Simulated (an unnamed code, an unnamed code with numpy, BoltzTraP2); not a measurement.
# Strain and the band edges of O, part 2 of 2

Wanted: volume and shear deformation potentials of O, with elastic constants from the same runs. The cell was relaxed beforehand at this level; its volume lies 1.9 % under that of the starting entry.

unnamed code; DFT LDA, scalar-relativistic, plane waves, PAW.

So far. Step 5 (Strained cell: uniform, -0.5 %): The pressure is 0.36 GPa.

## Step 10: Strained cell: along z, +0.5 %

A stretch along z gives the potentials and stresses for that axis.

The cell differs from the one that the last finished run ended in (b 3.893 → 3.913 Å, c 2.944 → 2.956 Å).

input.yaml

```yaml
crystal:
  lattice:
    - [3.9878374521, 0.0, -0.0443299594]
    - [0.0, 3.913003174, 0.0]
    - [-1.0496109756, 0.0, 2.7638383042]
  atoms:
    - { symbol: O, position: [0.3387530203, 0.6851494565, 0.6698472006] }
    - { symbol: O, position: [0.6612469797, 0.6851494565, 0.8301527994] }
    - { symbol: O, position: [0.6612469797, 0.3148505435, 0.3301527994] }
    - { symbol: O, position: [0.3387530203, 0.3148505435, 0.1698472006] }
kpoints:
  mp_grid: { grid: [6, 6, 8] }
hamiltonian:
  xc: lda
scf:
  occupations: { method: gaussian, width: 0.01 }
  n_extra_bands: 7
output:
  forces: true
  stress: true
  eigenvalues: true
  eigenstates:
    kpoints: [[0.5, 0.5, 0.0], [-0.307060233, 0.0, -0.389201729], [0.0, 0.5, 0.0]]
  write_potential: true
  volumetric_format: npy
relax:
  adjacent_minimum: "off"
  f_tol: 0.002
  max_steps: 30
```

Run with:

```bash
$ dft run input.yaml --threads 2 --pin off --max-ram 5120MiB --backend cpu --events-out ev --progress --plain --runs-dir out
```

Numbers of over 12 decimals in the logs are rounded to 6 here.

The log of the run:

```text
[...]
Crystal: 4 atoms, lattice volume = 42.946 Å³
Basis set: ecut = 420 eV, 837 PW (Γ)
Bands: 19, of which v1, the nominal top of the filled ones, is band 12 counted from 1 (11 counted from 0)
Symmetry: 4 space group operations
[...]
k-points: 104 of 288
[...]
--- Relaxed structure (4 steps of the walk, 3 accepted, 0 SCFs on fresh bases) ---
  F+E_penalty+E_count = -2210.85813531 eV   max|allowed force component| = 4.180e-4 eV/Å
  atoms:
    - { symbol: O, position: [0.338848, 0.684639, 0.670563] }
    - { symbol: O, position: [0.661152, 0.684639, 0.829437] }
    - { symbol: O, position: [0.661152, 0.315361, 0.329437] }
    - { symbol: O, position: [0.338848, 0.315361, 0.170563] }
[key lines of the parts left out:]
SCF converged after 4 iterations
Free energy (F): -2210.858135 eV
Fermi energy:    2.796688 eV
P = ⅓ Tr σ = -0.1545 GPa (-1.545 kbar)
```

Wall time 6.7 s (2 threads of Arm Neoverse V2, shared host); peak memory 0.33 GiB.

From the run's Fermi level; bands 1 to 12 are filled. Levels at the listed points:

```tsv
k1	k2	k3	band 10 (eV)	band 11 (eV)	band 12 (eV)	band 13 (eV)	band 14 (eV)	band 15 (eV)
0.5	0.5	0	-5.466	-0.5878	-0.5704	0.4254	1.622	7.572
-0.3071	0	-0.3892	-5.243	-1.599	-1.426	1.002	1.672	8.24
0	0.5	0	-5.371	-0.9312	-0.4254	0.7605	1.373	9.56
```

## Step 11: Strained cell: along z, -0.5 %

The same strain reversed: the difference of the two runs gives the linear term.

The cell differs from the one that the last finished run ended in (c 2.956 → 2.931 Å).

Edit input.yaml of step 10 so:

```diff
@@ -2,5 +2,5 @@
   lattice:
-    - [3.9878374521, 0.0, -0.0443299594]
+    - [3.9878374521, 0.0, -0.0438888653]
     - [0.0, 3.913003174, 0.0]
-    - [-1.0496109756, 0.0, 2.7638383042]
+    - [-1.0496109756, 0.0, 2.7363374256]
   atoms:
```

The log of the run:

```text
[...]
Crystal: 4 atoms, lattice volume = 42.519 Å³
Basis set: ecut = 420 eV, 837 PW (Γ)
Bands: 19, of which v1, the nominal top of the filled ones, is band 12 counted from 1 (11 counted from 0)
Symmetry: 4 space group operations
[...]
k-points: 104 of 288
[...]
--- Relaxed structure (4 steps of the walk, 3 accepted, 0 SCFs on fresh bases) ---
  F+E_penalty+E_count = -2210.85823867 eV   max|allowed force component| = 3.394e-4 eV/Å
  atoms:
    - { symbol: O, position: [0.338654, 0.685632, 0.669117] }
    - { symbol: O, position: [0.661346, 0.685632, 0.830883] }
    - { symbol: O, position: [0.661346, 0.314368, 0.330883] }
    - { symbol: O, position: [0.338654, 0.314368, 0.169117] }
[key lines of the parts left out:]
SCF converged after 4 iterations
Free energy (F): -2210.858239 eV
Fermi energy:    2.896770 eV
P = ⅓ Tr σ = 0.1798 GPa (1.798 kbar)
```

The job ended after 6.6 s (2 threads; peak memory 0.33 GiB).

From the run's Fermi level; bands 1 to 12 are filled. Levels at the listed points:

```tsv
k1	k2	k3	band 10 (eV)	band 11 (eV)	band 12 (eV)	band 13 (eV)	band 14 (eV)	band 15 (eV)
0.5	0.5	0	-5.463	-0.613	-0.5379	0.4458	1.625	7.558
-0.3071	0	-0.3892	-5.242	-1.621	-1.455	0.974	1.676	8.255
0	0.5	0	-5.367	-0.8977	-0.4458	0.7817	1.375	9.637
```

## Step 12: Deformation potentials

Levels of different cells share no zero. Differences between bands need none; single edges are taken against the potential at the nuclei.

This step: DFT LDA, scalar-relativistic, plane waves, PAW (unnamed code with numpy post-processing).

Numbers from this step:

* modulus for uniform scaling (Voigt): 22.1 GPa
* conduction volume potential: -0.282 eV, from the electrostatic potential at the nuclei
* valence volume potential: -0.233 eV, from the electrostatic potential at the nuclei
* longitudinal constants: 31.3, 29.8, 67.1 GPa, along x, y and z of the run's Cartesian frame, ions relaxed
* effective acoustic potentials: 1.87, 1.33 eV, electrons and holes, as the scattering model takes them: the volume part, with a shear part where a uniaxial potential or b and d were obtained; below cubic symmetry the r.m.s. over the strain directions that were run, each counted once
* volume deformation potential of the gap: -0.049 eV, dE_gap/dlnV

Central differences at +-0.005; hydro per unit volume strain; mean over a degenerate set; potential at the nuclei: smooth potential under a Gaussian of 0.2 Å, mean over atoms; neither reference gives absolute potentials. Deformation, by row:

```tsv
strain	band	point	kx (Å⁻¹)	ky (Å⁻¹)	kz (Å⁻¹)	dE/d(strain), from the electrostatic potential at the nuclei (eV)	the same from the deepest semicore band (eV)	lowest branch less the mean (eV)	highest branch less the mean (eV)
hydro	conduction	C	-0.791	-0.803	-0.302	-0.282	-	-	-
hydro	conduction	(-0.69,0,0.39)	1.087	0	-0.475	1.508	-	-	-
hydro	valence	Z	0	-0.803	0	-0.233	-	-	-
xx	conduction	C	-0.791	-0.803	-0.302	-0.078	-	-	-
xx	conduction	(-0.69,0,0.39)	1.087	0	-0.475	0.726	-	-	-
xx	valence	Z	0	-0.803	0	-0.295	-	-	-
yy	conduction	C	-0.791	-0.803	-0.302	1.843	-	-	-
yy	conduction	(-0.69,0,0.39)	1.087	0	-0.475	1.58	-	-	-
yy	valence	Z	0	-0.803	0	-1.806	-	-	-
zz	conduction	C	-0.791	-0.803	-0.302	-2.668	-	-	-
zz	conduction	(-0.69,0,0.39)	1.087	0	-0.475	2.145	-	-	-
zz	valence	Z	0	-0.803	0	1.412	-	-	-
```

One per cent more volume, by uniform scaling, moves the gap of 0.87 eV by -0 meV.

## Step 13: Results

| Item | Value |
| --- | --- |
| modulus for uniform scaling (Voigt) | 22.1 GPa |
| conduction volume potential | -0.282 eV, from the electrostatic potential at the nuclei |
| valence volume potential | -0.233 eV, from the electrostatic potential at the nuclei |
| longitudinal constants | 31.3, 29.8, 67.1 GPa, along x, y and z of the run's Cartesian frame, ions relaxed |
| effective acoustic potentials | 1.87, 1.33 eV, electrons and holes, as the scattering model takes them: the volume part, with a shear part where a uniaxial potential or b and d were obtained; below cubic symmetry the r.m.s. over the strain directions that were run, each counted once |
| volume deformation potential of the gap | -0.049 eV, dE_gap/dlnV |

What this shows: The gap changes by -0.05 eV per unit of uniform volume strain; no pressure coefficient is given, since the simple scheme used here fails for monoclinic and triclinic cells, for very soft cells and where levels near the edge can cross. The gap hardly moves with uniform scaling of the cell. Differences between bands need no reference. Shifts of a single edge depend on the reference, and the one used here is not absolute. Heavy hole masses rest on level differences of a few meV, which the changing plane-wave count disturbs at this cutoff; they can be off by a quarter.

[Launcher and loader lines and one remark on files are left out of these logs.]

[Logs are printed without paths, hosts, clocks, repeated set-up lines and the standing remarks that a program may print on its own settings, such as how far it seeks lower states.]

[Hosts, paths, dates, database ids (printed as entryN), source tags and the programs' standing remarks are cut or masked in the printed files.]
